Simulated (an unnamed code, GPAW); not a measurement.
# TiAg2P2 (model structure): what the settings do to the optical spectrum, part 2 of 2

Aim: to see which settings the spectrum of TiAg2P2 (model structure) depends on, and what each costs. The cell was made here by substitution or stacking, whether or not such a phase is known. It was built so: All Cu replaced by Ag and Zr replaced by Ti in the P-3m1 structure of ZrCu2P2. The cell is first relaxed with the unnamed code.

GPAW 26.7.0; DFT, LDA, plane-wave PAW (GPAW data sets), scalar-relativistic, RPA, optical limit.

So far. Step 3 (Ground state): There are states at the Fermi level within the smearing, so the occupations stay smeared and the carriers get a Drude term. Step 6 (Fewer bands): The Im ε (base run) has its highest peak at 0.845 eV.

### Step 8. Local-field cutoff, 20 eV

The size of the dielectric matrix is changed.

Contents of df.py:

```python
from gpaw.response.df import DielectricFunction

df = DielectricFunction('full.gpw', frequencies={'type': 'nonlinear', 'domega0': 0.03, 'omega2': 8},
                        ecut=20,
                        eta=0.2,
                        nbands=56,
                        rate=0.03,
                        txt='df.txt')
for direction in ['z']:
    df.get_dielectric_function(xc='RPA', direction=direction, filename=f'df_{direction}.csv')
```

Started as:

```console
$ OMP_NUM_THREADS=1 python df.py
```

Numbers of over 12 decimals in the logs are rounded to 6 here.

The log of the run:

```text
Using integrator: PointIntegrator
NonLinearFrequencyDescriptor(from 0.000 to 79.533 eV, 519 points)
Nonperiodic BCs:  [False False False]
Using integrator: PointIntegrator
NonLinearFrequencyDescriptor(from 0.000 to 79.533 eV, 519 points)
Nonperiodic BCs:  [False False False]
Using integrator: PointIntegrator

Calculating chi0 body with:
    Ground state adapter containing:
    Number of spins: 1
    Number of kpoints: 600
    Number of irreducible kpoints: 172
    Number of completely occupied states: 25
    Number of partially occupied states: 31

[...]
Integral kind: spectral function wings

Calculating drude chi0 with:
    Number of frequency points:519
    Plasma frequency decay rate: 0.03 eV

    Ground state adapter containing:
    Number of spins: 1
    Number of kpoints: 600
    Number of irreducible kpoints: 172
    Number of completely occupied states: 25
    Number of partially occupied states: 31

Symmetries of q_c:
    Direct symmetries (Uq -> q): 4
    Indirect symmetries (TUq -> q): 0
In total 4 allowed symmetries.

172 groups of equivalent kpoints. 71.333333% reduction.

Integral kind: intraband
Plasma frequency:
[[1.23-0.j 0.  +0.j 0.  +0.j]
 [0.  +0.j 1.23+0.j 0.01+0.j]
 [0.  +0.j 0.01+0.j 1.71+0.j]]
```

The local-field cutoff is low, so local fields may not be converged.

The Im ε has structure finer than the step of the table below, so its rows give means over 0.5 eV, whole bins alone (the curve runs from 0.305 to 19.0 eV). Peaks (eV: height): base run 0.49: 34.2, 3.38: 17.7; local-field cutoff, 20 eV 0.49: 34.2, 3.38: 18.0.

The runs together. Im ε against photon energy; means over each step:

```
photon energy (eV)  base run  local-field cutoff, 20 eV
               1.0      19.9                       19.9
               1.5      15.3                       15.2
               2.0      13.3                       13.4
               2.5      11.9                       12.1
               3.0      15.2                       15.5
               3.5      17.2                       17.5
               4.0      13.4                       13.4
               4.5      10.3                       10.2
               5.0      8.49                       8.41
               5.5      7.61                       7.46
               6.0      5.68                       5.53
               6.5      4.78                       4.67
               7.0      4.32                       4.28
               7.5      4.11                       4.17
               8.0      3.78                       3.86
               8.5      3.30                       3.36
               9.0      2.82                       2.89
               9.5      2.60                       2.70
              10.0      2.31                       2.42
              10.5      2.17                       2.28
              11.0      1.93                       1.99
              11.5      1.80                       1.89
              12.0      1.79                       1.90
              12.5      1.73                       1.84
              13.0      1.56                       1.66
              13.5      1.40                       1.51
              14.0      1.19                       1.27
              14.5      1.03                       1.11
              15.0     0.971                       1.06
              15.5     0.972                       1.05
              16.0     0.856                      0.937
              16.5     0.796                      0.867
              17.0     0.752                      0.786
              17.5     0.680                      0.690
              18.0     0.640                      0.625
              18.5     0.594                      0.564
```

### Step 9. Coarser mesh, 6×6×4

A change of the response mesh tests the sum over the zone.

This step: DFT, LDA, plane-wave PAW (GPAW data sets), scalar-relativistic, bands at fixed density (GPAW 26.7.0).

Contents of nscf.py:

```python
from ase.dft.bandgap import bandgap
from gpaw import GPAW, FermiDirac

calc = GPAW('gs.gpw').fixed_density(kpts={'size': (6, 6, 4), 'gamma': True}, nbands=62, convergence={'bands': 56},
                                    occupations=FermiDirac(0.05), txt='nscf.txt')
print('gap (eV)', bandgap(calc, output=None)[0])
print('direct gap (eV)', bandgap(calc, direct=True, output=None)[0])
print('top band over the Fermi level (eV)', min(calc.get_eigenvalues(kpt=k)[55] for k in range(len(calc.get_ibz_k_points()))) - calc.get_fermi_level())
calc.write('full.gpw', mode='all')
```

Started as:

```console
$ OMP_NUM_THREADS=1 python nscf.py
```

The log of the run:

```text
Diagonalizing LCAO Hamiltonian
Converting LCAO to pw mode
convergence criteria:
- Maximum integral of absolute [eigenst]ate change: 4e-08 eV^2 / valence electron
maximum number of iterations: 150

SCF iterations
|iter     |      energy | eigst |  dens |
|iter:   1||             | +2.39 |       |
|iter:   2||             | +1.33 |       |
|iter:   3||             | -0.08 |       |
[...]
|iter:   9||             | -5.86 |       |
|iter:  10||             | -6.70 |       |
|iter:  11||             | -7.46c|       |
SCF steps: 11
  __  _  _
 | _ |_)|_||  |
 |__||  | ||/\| - 26.7.0

Versions:
  Python: 3.12.14
  ASE:    3.29.0
  Numpy:  2.5.5
  Scipy:  1.18.1
  Libxc:  7.0.0

Input parameters:
  mode=PW(ecut=500.0),
  convergence={'bands': 56},
  gpts=array([20, 20, 35]),
  kpts=MonkhorstPack(size=(6, 6, 4), gamma=True),
  maxiter=150,
  nbands=62,
  occupations=Occupations(name='fermi-dirac', width=0.05, fixmagmom=False),
  parallel={},
  xc=XC(name='LDA')

--- standard output ---
gap (eV) 0.0
direct gap (eV) 0.0
top band over the Fermi level (eV) 19.059353
```

### Step 10. Dielectric function on the coarser mesh, 6×6×4

The spectrum is a sum over the zone, so the mesh is the first thing to converge.

This step: DFT, LDA, plane-wave PAW (GPAW data sets), scalar-relativistic, RPA, optical limit (GPAW 26.7.0).

Contents of df.py:

```python
from gpaw.response.df import DielectricFunction

df = DielectricFunction('full.gpw', frequencies={'type': 'nonlinear', 'domega0': 0.03, 'omega2': 8},
                        ecut=50,
                        eta=0.2,
                        nbands=56,
                        rate=0.03,
                        txt='df.txt')
for direction in ['x']:
    df.get_dielectric_function(xc='RPA', direction=direction, filename=f'df_{direction}.csv')
```

Started as:

```console
$ OMP_NUM_THREADS=1 python df.py
```

The log of the run:

```text
Using integrator: PointIntegrator
NonLinearFrequencyDescriptor(from 0.000 to 79.533 eV, 519 points)
Nonperiodic BCs:  [False False False]
Using integrator: PointIntegrator
NonLinearFrequencyDescriptor(from 0.000 to 79.533 eV, 519 points)
Nonperiodic BCs:  [False False False]
Using integrator: PointIntegrator

Calculating chi0 body with:
    Ground state adapter containing:
    Number of spins: 1
    Number of kpoints: 144
    Number of irreducible kpoints: 47
    Number of completely occupied states: 25
    Number of partially occupied states: 30

[...]
Integral kind: spectral function wings

Calculating drude chi0 with:
    Number of frequency points:519
    Plasma frequency decay rate: 0.03 eV

    Ground state adapter containing:
    Number of spins: 1
    Number of kpoints: 144
    Number of irreducible kpoints: 47
    Number of completely occupied states: 25
    Number of partially occupied states: 30

Symmetries of q_c:
    Direct symmetries (Uq -> q): 4
    Indirect symmetries (TUq -> q): 0
In total 4 allowed symmetries.

47 groups of equivalent kpoints. 67.361111% reduction.

Integral kind: intraband
Plasma frequency:
[[1.09-0.j 0.  +0.j 0.  +0.j]
 [0.  +0.j 1.09-0.j 0.01-0.j]
 [0.  +0.j 0.01-0.j 1.89-0.j]]
```

The sum runs over mesh points 0.32 Å⁻¹ apart with no interpolation, so peaks are partly noise of the mesh, and the Drude plasma energy, a sum over the Fermi surface, isn't converged.

The runs together. The Im ε by photon energy; read off at these points:

```
photon energy (eV)  base run  dielectric function on the coarser mesh, 6×6×4
              0.50      24.3                                            27.7
              0.75      33.6                                            39.9
              0.85      35.0                                            38.4
              1.00      31.8                                            35.2
              1.50      24.6                                            24.6
              2.00      22.6                                            21.9
              2.50      19.1                                            22.4
              3.00      15.7                                            15.9
              3.50      9.55                                            8.75
              4.00      7.25                                            7.26
              4.50      6.33                                            6.28
              5.00      6.15                                            6.08
              5.50      6.19                                            5.98
              6.00      5.75                                            6.01
              6.50      6.14                                            6.27
              7.00      5.98                                            6.14
              7.50      5.70                                            5.39
              8.00      5.20                                            5.40
              8.50      4.31                                            3.86
              9.00      3.26                                            3.42
              9.50      2.79                                            3.16
             10.00      2.48                                            2.45
             10.50      2.17                                            2.13
             11.00      1.97                                            1.78
             11.50      1.73                                            1.58
             12.00      1.60                                            1.78
             12.50      1.51                                            1.52
             13.00      1.37                                            1.35
             13.50      1.32                                            1.26
             14.00      1.16                                            1.19
             14.50      1.03                                            1.06
             15.00     0.941                                           0.943
             15.50     0.907                                           0.894
             16.00     0.794                                           0.817
             16.50     0.740                                           0.742
             17.00     0.715                                           0.686
             17.50     0.610                                           0.626
             18.00     0.566                                           0.580
             18.50     0.544                                           0.525
```

### Step 11. Summary of results

In words: The carriers' damping of 0.03 eV is typed, not computed; it shapes the response at the lowest energies. The curves end at 19 eV, about where the summed bands run out. In this version of GPAW the matrix elements of the optical limit are incomplete, which can lower ε − 1 by up to a tenth where first-row anions or d states rule, and shift it by more in d metals. GPAW's carrier term has the form −ωp²/(ω + i·rate)², which damps like twice the rate and fails at low energy, so the curves leave the lowest energies out. In the base run the sum runs over mesh points 0.19 Å⁻¹ apart with no interpolation, so peaks are partly noise of the mesh, and the Drude plasma energy, a sum over the Fermi surface, isn't converged. Besides steps told in other documents, this task had 1 step that the program refused or didn't finish; those not told in a step above aren't shown.

[Machine, clock and banner lines and Python warnings are left out of the logs.]

[Logs are printed without paths, hosts, clocks, repeated set-up lines and the standing remarks that a program may print on its own settings, such as how far it seeks lower states.]

[Hosts, paths, dates, database ids (printed as entryN), source tags and the programs' standing remarks are cut or masked in the printed files.]
